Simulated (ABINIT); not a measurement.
# A GW chain in ABINIT: Be2C (Fm-3m), part 2 of 3

Wanted: ground state, empty states, screening and self-energy for Be2C (Fm-3m).

ABINIT 10.8.3.22 (patched build); PBE and many-body steps on it, plane waves. Known limits of the many-body steps: not at the basis limit; coarse k mesh.

So far. Step 2 (Ground state): The gap is indirect, with the least direct gap 3.00 eV higher.

The database entry behind the starting cell differs from later determinations by our own check (0.1 to 0.3 % short, probably kX units), so it need not match the best structure at ambient conditions.

## Step 3: Bands along the symmetry lines

Level of this step: DFT, PBE, plane waves, norm-conserving pseudopotentials (ABINIT).

Levels along a band path, at the cheap level, show where the edges lie and whether the meshes to come will hold them.

Input file run.abi:

```
acell 3*1.0 Angstrom
rprim 
  -0.000000000000 2.165000000000 2.165000000000
  2.165000000000 -0.000000000000 2.165000000000
  2.165000000000 2.165000000000 -0.000000000000
ntypat 2
znucl 4 6
natom 3
typat 1 1 2
xred 
  0.250000000000 0.250000000000 0.250000000000
  0.750000000000 0.750000000000 0.750000000000
  0.000000000000 0.000000000000 0.000000000000
pp_dirpath "pseudos"
pseudos "Be.upf, C.upf"
ecut 38
iscf -2
irdden 1
kptopt 0
nkpt 50
kpt 
  0.00000000 0.00000000 0.00000000
  0.06250000 0.00000000 0.06250000
  0.12500000 0.00000000 0.12500000
  0.18750000 0.00000000 0.18750000
  0.25000000 0.00000000 0.25000000
  0.31250000 0.00000000 0.31250000
  0.37500000 0.00000000 0.37500000
  0.43750000 0.00000000 0.43750000
  0.50000000 0.00000000 0.50000000
  0.51562500 0.03125000 0.51562500
  0.53125000 0.06250000 0.53125000
  0.54687500 0.09375000 0.54687500
  0.56250000 0.12500000 0.56250000
  0.57812500 0.15625000 0.57812500
  0.59375000 0.18750000 0.59375000
  0.60937500 0.21875000 0.60937500
  0.62500000 0.25000000 0.62500000
  0.37500000 0.37500000 0.75000000
  0.32812500 0.32812500 0.65625000
  0.28125000 0.28125000 0.56250000
  0.23437500 0.23437500 0.46875000
  0.18750000 0.18750000 0.37500000
  0.14062500 0.14062500 0.28125000
  0.09375000 0.09375000 0.18750000
  0.04687500 0.04687500 0.09375000
  0.00000000 0.00000000 0.00000000
  0.06250000 0.06250000 0.06250000
  0.12500000 0.12500000 0.12500000
  0.18750000 0.18750000 0.18750000
  0.25000000 0.25000000 0.25000000
  0.31250000 0.31250000 0.31250000
  0.37500000 0.37500000 0.37500000
  0.43750000 0.43750000 0.43750000
  0.50000000 0.50000000 0.50000000
  0.50000000 0.46875000 0.53125000
  0.50000000 0.43750000 0.56250000
  0.50000000 0.40625000 0.59375000
  0.50000000 0.37500000 0.62500000
  0.50000000 0.34375000 0.65625000
  0.50000000 0.31250000 0.68750000
  0.50000000 0.28125000 0.71875000
  0.50000000 0.25000000 0.75000000
  0.50000000 0.21875000 0.71875000
  0.50000000 0.18750000 0.68750000
  0.50000000 0.15625000 0.65625000
  0.50000000 0.12500000 0.62500000
  0.50000000 0.09375000 0.59375000
  0.50000000 0.06250000 0.56250000
  0.50000000 0.03125000 0.53125000
  0.50000000 0.00000000 0.50000000
istwfk *1
nband 13
nbdbuf 2
tolwfr 1e-08
nstep 40
prtwf 0
prtvol 0
indata_prefix "in"
outdata_prefix "out"
tmpdata_prefix "tmp"
```

Launch:

```console
abinit run.abi > log
```

Numbers of over 12 decimals in the logs are rounded to 6 here.

What it wrote:

```text
.Version 10.8.3.22 of ABINIT. v10.8.2 released Aug 2026.

 Symmetries : space group Fm -3 m (#225); Bravais cF (face-center cubic)
[... echo of the input left out ...]
== DATASET  1 ==================================================================
-   mpi_nproc: 1, omp_nthreads: -1 (-1 if OMP is not activated)

--- !DatasetInfo
iteration_state: {dtset: 1, }
dimensions: {natom: 3, nkpt: 50, mband: 13, nsppol: 1, nspinor: 1, nspden: 1, mpw: 1554, }
cutoff_energies: {ecut:  38.0, pawecutdg:  -1.0, }
electrons: {nelect:   1.20000000E+01, charge:   0.00000000E+00, occopt:   1.00000000E+00, tsmear:   1.00000000E-02, }

 Real(R)+Recip(G) space primitive vectors, cartesian coordinates (Bohr,Bohr^-1):
 R(1)=  0.0000000  4.0912571  4.0912571  G(1)= -0.1222118  0.1222118  0.1222118
 R(2)=  4.0912571  0.0000000  4.0912571  G(2)=  0.1222118 -0.1222118  0.1222118
 R(3)=  4.0912571  4.0912571  0.0000000  G(3)=  0.1222118  0.1222118 -0.1222118
 Unit cell volume ucvol=  1.3696207E+02 bohr^3
 Angles (23,13,12)=  6.00000000E+01  6.00000000E+01  6.00000000E+01 degrees

 getcut: wavevector=  0.0000  0.0000  0.0000  ngfft=  36  36  36
         ecut(hartree)=     38.000   => boxcut(ratio)=   2.24220

 getcut : COMMENT -
  Note that boxcut > 2.2 ; recall that boxcut=Gcut(box)/Gcut(sphere) = 2
  is sufficient for exact treatment of convolution.
  Such a large boxcut is a waste : you could raise ecut
  e.g. ecut=   47.760760 Hartrees makes boxcut=2

--- Pseudopotential description ------------------------------------------------
- Be Generated using ONCVPSP code by D. R. Hamann
-  4.00000   4.00000  171031                  znucl, zion, pspdat
12 -101130 1 -1 1358                          pspcod,pspxc,lmax,lloc,mmax
     nproj     2     2
  pspatm : epsatm=    3.09777737
         --- l  ekb(1:nproj) -->
             0   -6.963791   -2.566656
             1   -2.597416   -0.573818
 pspatm: atomic psp has been read  and splines computed

- C Generated using ONCVPSP code by D. R. Hamann
-  6.00000   4.00000  171031                  znucl, zion, pspdat
12 -101130 1 -1 1248                          pspcod,pspxc,lmax,lloc,mmax
     nproj     2     2
  pspatm : epsatm=    4.31346680
         --- l  ekb(1:nproj) -->
             0    6.481548    0.385504
[...]
pspatm: atomic psp has been read  and splines computed

--------------------------------------------------------------------------------

================================================================================
 prteigrs : about to open file out_EIG
 Non-SCF case, kpt    1 (  0.00000  0.00000  0.00000), residuals and eigenvalues=
  8.34E-09  6.77E-10  1.14E-09  1.24E-09  1.59E-09  3.09E-09  1.32E-09  4.11E-09
  4.13E-09  2.48E-09  1.76E-09  5.72E-09  1.48E-08
 -3.3665E+00 -3.3651E+00 -2.5755E-01  2.9454E-01  2.9454E-01  2.9454E-01
  4.4785E-01  4.4785E-01  4.4785E-01  5.4267E-01  7.7960E-01  7.7960E-01
  7.7960E-01
[...]
8.36E-09  6.18E-09  7.33E-09  1.78E-08  3.16E-07
[...]
8.1312E-01
[...]
Non-SCF case, kpt   49 (  0.50000  0.03125  0.53125), residuals and eigenvalues=
[...]
8.9171E-01
 Non-SCF case, kpt   50 (  0.50000  0.00000  0.50000), residuals and eigenvalues=
[...]
-3.3660E+00 -3.3656E+00 -1.2519E-01  4.6206E-02  1.2105E-01  1.2105E-01
  3.3770E-01  5.0724E-01  7.8193E-01  7.8193E-01  8.5725E-01  8.9089E-01
  8.9089E-01

--- !ResultsGS
iteration_state: {dtset: 1, }
comment   : Summary of ground state results
lattice_vectors:
- [ -0.0000000,   4.0912571,   4.0912571, ]
- [  4.0912571,  -0.0000000,   4.0912571, ]
- [  4.0912571,   4.0912571,  -0.0000000, ]
lattice_lengths: [   5.78591,    5.78591,    5.78591, ]
lattice_angles: [ 60.000,  60.000,  60.000, ] # degrees, (23, 13, 12)
lattice_volume:   1.3696207E+02
convergence: {deltae:  0.000E+00, res2:  0.000E+00, residm:  9.884E-09, diffor:  0.000E+00, }
etotal    :  -3.39588598E+01
entropy   :   0.00000000E+00
fermie    :   2.94541807E-01
cartesian_stress_tensor: null
pressure_GPa: null
xred      :
- [  2.5000E-01,   2.5000E-01,   2.5000E-01, Be]
- [  7.5000E-01,   7.5000E-01,   7.5000E-01, Be]
- [  0.0000E+00,   0.0000E+00,   0.0000E+00,  C]
cartesian_forces: null
force_length_stats: {min: null, max: null, mean: null, }

 Integrated electronic density in atomic spheres:
 ------------------------------------------------
 Atom  Sphere_radius  Integrated_density
[...]
================================================================================

 ----iterations are completed or convergence reached----

 Mean square residual over all n,k,spin=   42.359E-10; max=  98.836E-10
 reduced coordinates (array xred) for    3 atoms
[...]
0.750000000000      0.750000000000      0.750000000000
       0.000000000000      0.000000000000      0.000000000000

 cartesian coordinates (angstrom) at end:
    1      1.082500     1.082500     1.082500
    2      3.247500     3.247500     3.247500
    3      0.000000     0.000000     0.000000
 length scales=  1.889726125908  1.889726125908  1.889726125908 bohr
              =  1.000000000000  1.000000000000  1.000000000000 angstroms
 prteigrs : about to open file out_EIG
 Eigenvalues (hartree) for nkpt=  50  k points:
 kpt#   1, nband= 13, wtk=  1.00000, kpt=  0.0000  0.0000  0.0000 (reduced coord)
[...]
kpt#   2, nband= 13, wtk=  1.00000, kpt=  0.0625  0.0000  0.0625 (reduced coord)
[...]
kpt#   3, nband= 13, wtk=  1.00000, kpt=  0.1250  0.0000  0.1250 (reduced coord)
[...]
kpt#  49, nband= 13, wtk=  1.00000, kpt=  0.5000  0.0313  0.5313 (reduced coord)
  -3.36602   -3.36558   -0.12479    0.04671    0.11833    0.12004    0.34258    0.50977
   0.77629    0.78265    0.85232    0.88685    0.89171
 kpt#  50, nband= 13, wtk=  1.00000, kpt=  0.5000  0.0000  0.5000 (reduced coord)
  -3.36599   -3.36558   -0.12519    0.04621    0.12105    0.12105    0.33770    0.50724
   0.78193    0.78193    0.85725    0.89089    0.89089

== END DATASET(S) ==============================================================
================================================================================

 -outvars: echo values of variables after computation  --------
            nband          13
             nkpt          50
          spgroup         225
 [... the other variables as echoed above ...]

 Calculation completed.
```

Numbers from this step:

- gap: 1.174 eV
- k of the valence top: 0, 0, 0
- k of the conduction bottom: 0.5, 0, 0.5
- least direct gap: 4.172 eV

The gap is 1.174 eV, as in the run before at this level.

The electronic bands at the labelled points (eV, zero at the top of the highest filled band; v1 is the highest filled band, c1 the lowest empty one):

```tsv
point	v4	v3	v2	v1	c1	c2	c3	c4
Γ	-15.02	0.00	0.00	0.00	4.17	4.17	4.17	6.75
halfway	-13.74	-3.15	-3.10	-3.10	4.14	4.95	8.50	8.50
X	-11.42	-6.76	-4.72	-4.72	1.17	5.79	13.26	13.26
halfway	-11.34	-6.64	-5.54	-4.53	2.03	6.38	12.74	12.77
U	-11.26	-6.84	-6.27	-3.98	3.32	8.34	11.56	11.59
jump to K	-11.26	-6.84	-6.27	-3.98	3.32	8.34	11.56	11.59
halfway	-13.58	-5.05	-3.60	-1.09	5.92	6.31	7.73	8.25
Γ	-15.02	0.00	0.00	0.00	4.17	4.17	4.17	6.75
halfway	-14.05	-4.82	-1.16	-1.16	5.52	5.52	6.20	8.63
L	-12.17	-8.71	-1.83	-1.83	5.05	5.05	7.04	9.82
halfway	-11.71	-8.03	-4.11	-3.38	5.18	6.63	9.81	10.66
W	-11.10	-6.25	-5.89	-5.89	5.72	8.16	9.59	9.59
halfway	-11.27	-6.53	-5.56	-5.11	2.96	6.84	11.20	13.19
X	-11.42	-6.76	-4.72	-4.72	1.17	5.79	13.26	13.26
```

The electronic bands as a text plot (rows in eV, shown from -8.0 to 7.2 only):

```
    6.9 |+++++          +        ++  ++++      +++    ++     +
    6.2 |             ++        +++         +++      +        ++
    5.6 |  +++    ++++        ++ ++++      +++++    +  +++++    +
    5.0 | +  +++++          ++     +++   ++     +++++++
    4.3 |++++ ++           +         ++++                   +
    3.7 |
    3.1 |       ++       ++                                  +
    2.4 |               +                                     +
    1.8 |         +    +                                       +
    1.2 |          ++++                                         +
    0.5 |
   -0.1 |**                        ******
   -0.7 | ***                    **  *  ****
   -1.4 |  **                   *  **       ****
   -2.0 |    *                **   **    **     *****
   -2.6 |                   **   **                 **
   -3.3 |     **           *               *         **
   -3.9 |       **       **     ***                   **
   -4.5 |       *********     **            *          **      **
   -5.2 |         *   *     **  *                       **   ***
   -5.8 |              **  *                             *****
   -6.4 |          ** *****   **             **          *******
   -7.1 |            *    ****                          *       *
   -7.7 |                                      *       *
         Γ           X  U|K            Γ         L        W     X
```

## Step 4: Empty states on the mesh, 4×4×4 mesh, 28 bands

The sums over transitions need many empty states on a uniform mesh; this step solves for them.

Input file run.abi:

```
acell 3*1.0 Angstrom
rprim 
  -0.000000000000 2.165000000000 2.165000000000
  2.165000000000 -0.000000000000 2.165000000000
  2.165000000000 2.165000000000 -0.000000000000
ntypat 2
znucl 4 6
natom 3
typat 1 1 2
xred 
  0.250000000000 0.250000000000 0.250000000000
  0.750000000000 0.750000000000 0.750000000000
  0.000000000000 0.000000000000 0.000000000000
pp_dirpath "pseudos"
pseudos "Be.upf, C.upf"
ecut 38
ngkpt 4 4 4
nshiftk 1
shiftk 0 0 0
kptopt 1
chksymbreak 0
iscf -2
irdden 1
istwfk *1
nband 28
nbdbuf 4
tolwfr 1e-09
nstep 60
prtvol 0
indata_prefix "in"
outdata_prefix "out"
tmpdata_prefix "tmp"
```

Launch:

```console
abinit run.abi > log
```

What it wrote:

```text
.Version 10.8.3.22 of ABINIT. v10.8.2 released Aug 2026.

 Symmetries : space group Fm -3 m (#225); Bravais cF (face-center cubic)
[... echo of the input left out ...]
== DATASET  1 ==================================================================
-   mpi_nproc: 1, omp_nthreads: -1 (-1 if OMP is not activated)

--- !DatasetInfo
iteration_state: {dtset: 1, }
dimensions: {natom: 3, nkpt: 8, mband: 28, nsppol: 1, nspinor: 1, nspden: 1, mpw: 1540, }
cutoff_energies: {ecut:  38.0, pawecutdg:  -1.0, }
electrons: {nelect:   1.20000000E+01, charge:   0.00000000E+00, occopt:   1.00000000E+00, tsmear:   1.00000000E-02, }

 Real(R)+Recip(G) space primitive vectors, cartesian coordinates (Bohr,Bohr^-1):
 R(1)=  0.0000000  4.0912571  4.0912571  G(1)= -0.1222118  0.1222118  0.1222118
 R(2)=  4.0912571  0.0000000  4.0912571  G(2)=  0.1222118 -0.1222118  0.1222118
 R(3)=  4.0912571  4.0912571  0.0000000  G(3)=  0.1222118  0.1222118 -0.1222118
 Unit cell volume ucvol=  1.3696207E+02 bohr^3
 Angles (23,13,12)=  6.00000000E+01  6.00000000E+01  6.00000000E+01 degrees

 getcut: wavevector=  0.0000  0.0000  0.0000  ngfft=  36  36  36
         ecut(hartree)=     38.000   => boxcut(ratio)=   2.24220

 getcut : COMMENT -
  Note that boxcut > 2.2 ; recall that boxcut=Gcut(box)/Gcut(sphere) = 2
  is sufficient for exact treatment of convolution.
  Such a large boxcut is a waste : you could raise ecut
  e.g. ecut=   47.760760 Hartrees makes boxcut=2

--- Pseudopotential description ------------------------------------------------
- Be Generated using ONCVPSP code by D. R. Hamann
-  4.00000   4.00000  171031                  znucl, zion, pspdat
12 -101130 1 -1 1358                          pspcod,pspxc,lmax,lloc,mmax
     nproj     2     2
  pspatm : epsatm=    3.09777737
         --- l  ekb(1:nproj) -->
             0   -6.963791   -2.566656
             1   -2.597416   -0.573818
 pspatm: atomic psp has been read  and splines computed

- C Generated using ONCVPSP code by D. R. Hamann
-  6.00000   4.00000  171031                  znucl, zion, pspdat
12 -101130 1 -1 1248                          pspcod,pspxc,lmax,lloc,mmax
     nproj     2     2
  pspatm : epsatm=    4.31346680
         --- l  ekb(1:nproj) -->
             0    6.481548    0.385504
[...]
pspatm: atomic psp has been read  and splines computed

--------------------------------------------------------------------------------

================================================================================
 prteigrs : about to open file out_EIG
 Non-SCF case, kpt    1 (  0.00000  0.00000  0.00000), residuals and eigenvalues=
  1.76E-10  9.11E-10  1.37E-10  7.31E-11  4.77E-11  5.91E-10  4.69E-11  7.68E-11
  3.58E-10  6.35E-10  1.40E-10  4.66E-10  5.20E-10  5.05E-11  4.23E-10  3.75E-10
  5.98E-11  6.86E-11  1.78E-10  3.73E-10  2.59E-10  5.88E-10  4.50E-10  7.54E-10
  4.91E-10  8.11E-10  7.07E-10  8.17E-10
 -3.3665E+00 -3.3651E+00 -2.5755E-01  2.9454E-01  2.9454E-01  2.9454E-01
  4.4785E-01  4.4785E-01  4.4785E-01  5.4267E-01  7.7960E-01  7.7960E-01
  7.7960E-01  9.0978E-01  9.0978E-01  1.0097E+00  1.2241E+00  1.3694E+00
  1.3694E+00  1.3694E+00  1.9454E+00  1.9454E+00  1.9454E+00  2.0566E+00
  2.0566E+00  2.1071E+00  2.1071E+00  2.1071E+00
 prteigrs : prtvol=0 or 1, do not print more k-points.

--- !ResultsGS
iteration_state: {dtset: 1, }
comment   : Summary of ground state results
lattice_vectors:
- [ -0.0000000,   4.0912571,   4.0912571, ]
- [  4.0912571,  -0.0000000,   4.0912571, ]
- [  4.0912571,   4.0912571,  -0.0000000, ]
lattice_lengths: [   5.78591,    5.78591,    5.78591, ]
lattice_angles: [ 60.000,  60.000,  60.000, ] # degrees, (23, 13, 12)
lattice_volume:   1.3696207E+02
convergence: {deltae:  0.000E+00, res2:  0.000E+00, residm:  9.818E-10, diffor:  0.000E+00, }
etotal    :  -3.39588598E+01
entropy   :   0.00000000E+00
fermie    :   2.94541807E-01
cartesian_stress_tensor: null
pressure_GPa: null
xred      :
- [  2.5000E-01,   2.5000E-01,   2.5000E-01, Be]
- [  7.5000E-01,   7.5000E-01,   7.5000E-01, Be]
- [  0.0000E+00,   0.0000E+00,   0.0000E+00,  C]
cartesian_forces: null
force_length_stats: {min: null, max: null, mean: null, }

 Integrated electronic density in atomic spheres:
 ------------------------------------------------
 Atom  Sphere_radius  Integrated_density
[...]
================================================================================

 ----iterations are completed or convergence reached----

 Mean square residual over all n,k,spin=   38.979E-11; max=  98.179E-11
 reduced coordinates (array xred) for    3 atoms
[...]
0.750000000000      0.750000000000      0.750000000000
       0.000000000000      0.000000000000      0.000000000000

 cartesian coordinates (angstrom) at end:
    1      1.082500     1.082500     1.082500
    2      3.247500     3.247500     3.247500
    3      0.000000     0.000000     0.000000
 length scales=  1.889726125908  1.889726125908  1.889726125908 bohr
              =  1.000000000000  1.000000000000  1.000000000000 angstroms
 prteigrs : about to open file out_EIG
 Eigenvalues (hartree) for nkpt=   8  k points:
 kpt#   1, nband= 28, wtk=  0.01563, kpt=  0.0000  0.0000  0.0000 (reduced coord)
  -3.36647   -3.36509   -0.25755    0.29454    0.29454    0.29454    0.44785    0.44785
   0.44785    0.54267    0.77960    0.77960    0.77960    0.90978    0.90978    1.00967
   1.22410    1.36942    1.36942    1.36942    1.94536    1.94536    1.94536    2.05658
   2.05658    2.10709    2.10709    2.10709
 prteigrs : prtvol=0 or 1, do not print more k-points.

== END DATASET(S) ==============================================================
================================================================================

 -outvars: echo values of variables after computation  --------
            nband          28
             nkpt           8
          spgroup         225
 [... the other variables as echoed above ...]

 Calculation completed.
```

Numbers from this step:

| Quantity | Value |
| --- | --- |
| gap | 1.174 eV |
| k of the valence top | 0, 0, 0 |
| k of the conduction bottom | 0.5, 0.5, 0 |
| least direct gap | 4.172 eV |
| k points computed | 8 |
| lowest point of the top converged band, above the valence top | 37.99 eV |

On this mesh the gap is 1.174 eV.

(Continued in part 3 of 3.)

[Paths, hosts, dates, memory and timing lines, banners, echoed tables and standing remarks are left out of the program output.]

[Logs are printed without paths, hosts, clocks, repeated set-up lines and the standing remarks that a program may print on its own settings, such as how far it seeks lower states.]

[Runs of the session that timed out or met a known fault of the program may be left out.]

[Hosts, paths, dates, database ids (printed as entryN), source tags and the programs' standing remarks are cut or masked in the printed files.]

[G0W0 gaps are taken among the corrected bands and points alone; a level outside them can change the order at an edge.]

[Where the unnamed code stands beside ABINIT at settings called matched, ABINIT's density can come from a denser mesh and the files from another edition; pairs whose starting gaps differed by over 0.03 eV were left out, so agreement reads better than it is.]
